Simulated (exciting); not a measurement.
K2HfF6, space group P-62m, K K edge of atom 2, with 3 F at 2.64 Å and 6 F at 2.83 Å (9-fold, site symmetry -6); the tensor is averaged over the atoms equivalent by symmetry. Method: exciting, all-electron LAPW+lo, LDA, exchange and screened direct term (singlet BSE), 2×2×4 shifted k points, 58 conduction bands, |G+q| up to 3 bohr⁻¹, full RPA screening with nempty = 92, Lorentzian half width 0.45 eV.

```
Hf K F
1.0
     6.52045    0.00000    0.00000
    -3.26022    5.64687    0.00000
     0.00000    0.00000    3.50025
Hf K F
1 2 6
Direct
  0.00000 0.00000 0.00000
  0.33333 0.66667 0.50000
  0.66667 0.33333 0.50000
  0.00000 0.68180 0.00000
  0.31820 0.31820 0.00000
  0.68180 0.00000 0.00000
  0.21636 0.00000 0.50000
  0.78364 0.78364 0.50000
  0.00000 0.21636 0.50000
```

Energy from the Kohn–Sham onset, core level to the lowest empty state found on the meshes used; scaled to the maximum of the polarisation mean:

| E (eV) | curve 1 | curve 2 |
| --- | --- | --- |
| -5.0 | 0.02 | 0.03 |
| -4.5 | 0.03 | 0.04 |
| -4.0 | 0.04 | 0.05 |
| -3.5 | 0.08 | 0.06 |
| -3.0 | 0.08 | 0.09 |
| -2.5 | 0.07 | 0.13 |
| -2.0 | 0.08 | 0.22 |
| -1.5 | 0.13 | 0.48 |
| -1.0 | 0.27 | 1.19 |
| -0.5 | 0.43 | 1.04 |
| 0.0 | 0.46 | 1.01 |
| 0.5 | 0.58 | 1.12 |
| 1.0 | 0.77 | 1.13 |
| 1.5 | 1.08 | 0.83 |
| 2.0 | 1.01 | 0.53 |
| 2.5 | 0.80 | 0.49 |
| 3.0 | 0.71 | 0.63 |
| 3.5 | 0.60 | 0.67 |
| 4.0 | 0.40 | 0.39 |
| 4.5 | 0.38 | 0.24 |
| 5.0 | 0.56 | 0.17 |
| 5.5 | 0.76 | 0.16 |
| 6.0 | 1.00 | 0.19 |
| 6.5 | 1.04 | 0.24 |
| 7.0 | 1.05 | 0.40 |
| 7.5 | 0.77 | 0.75 |
| 8.0 | 0.64 | 0.72 |
| 8.5 | 0.54 | 0.72 |
| 9.0 | 0.52 | 0.78 |
| 9.5 | 0.56 | 0.94 |
| 10.0 | 0.50 | 0.63 |
| 10.5 | 0.44 | 0.44 |
| 11.0 | 0.37 | 0.40 |
| 11.5 | 0.32 | 0.34 |
| 12.0 | 0.24 | 0.26 |
| 12.5 | 0.22 | 0.21 |
| 13.0 | 0.23 | 0.17 |
| 13.5 | 0.21 | 0.15 |
| 14.0 | 0.21 | 0.15 |
| 14.5 | 0.16 | 0.12 |
| 15.0 | 0.16 | 0.13 |
| 15.5 | 0.18 | 0.15 |
| 16.0 | 0.17 | 0.12 |
| 16.5 | 0.16 | 0.12 |
| 17.0 | 0.17 | 0.14 |
| 17.5 | 0.15 | 0.15 |
| 18.0 | 0.15 | 0.17 |
| 18.5 | 0.16 | 0.20 |
| 19.0 | 0.16 | 0.21 |
| 19.5 | 0.18 | 0.23 |
| 20.0 | 0.26 | 0.32 |
| 20.5 | 0.32 | 0.31 |
| 21.0 | 0.25 | 0.29 |
| 21.5 | 0.20 | 0.23 |
| 22.0 | 0.15 | 0.17 |

Question: The curves are the diagonal elements of Im ε for ε ∥ c and ⊥ c. Which is which?

Curve 1: ε ⊥ c, maxima 1.7 eV (1.15), 6.3 eV (1.07) and 6.9 eV (1.05); 3 lower ones aren't listed. Curve 2: ε ∥ c, maxima -0.9 eV (1.32), 0.8 eV (1.14) and 9.4 eV (0.94); 3 lower ones aren't listed. A K edge probes the empty p states along ε, which follow the bonds' lengths and directions.

Measured cost of this study's runs, whether or not they are used above (exciting, LDA, LAPW, K2HfF6, 9 atoms), all on 2 MPI ranks of Arm Neoverse V2, shared host:

| run | k-mesh | empty bands | runs | wall time |
| --- | --- | --- | --- | --- |
| SCF | 3×3×4 | – | 2 | 3.9 to 4.4 min each |
| core-level BSE | 2×2×4 | 58 | 1 | 24 min |

Each time is that of one step. Some steps read the files of earlier runs, which need not all be listed here.

[Banner, clock and machine lines of the logs are left out without a mark of their own.]

[Logs are printed without paths, hosts, clocks, repeated set-up lines and the standing remarks that a program may print on its own settings, such as how far it seeks lower states.]

[Hosts, paths, dates, database ids (printed as entryN), source tags and the programs' standing remarks are cut or masked in the printed files.]
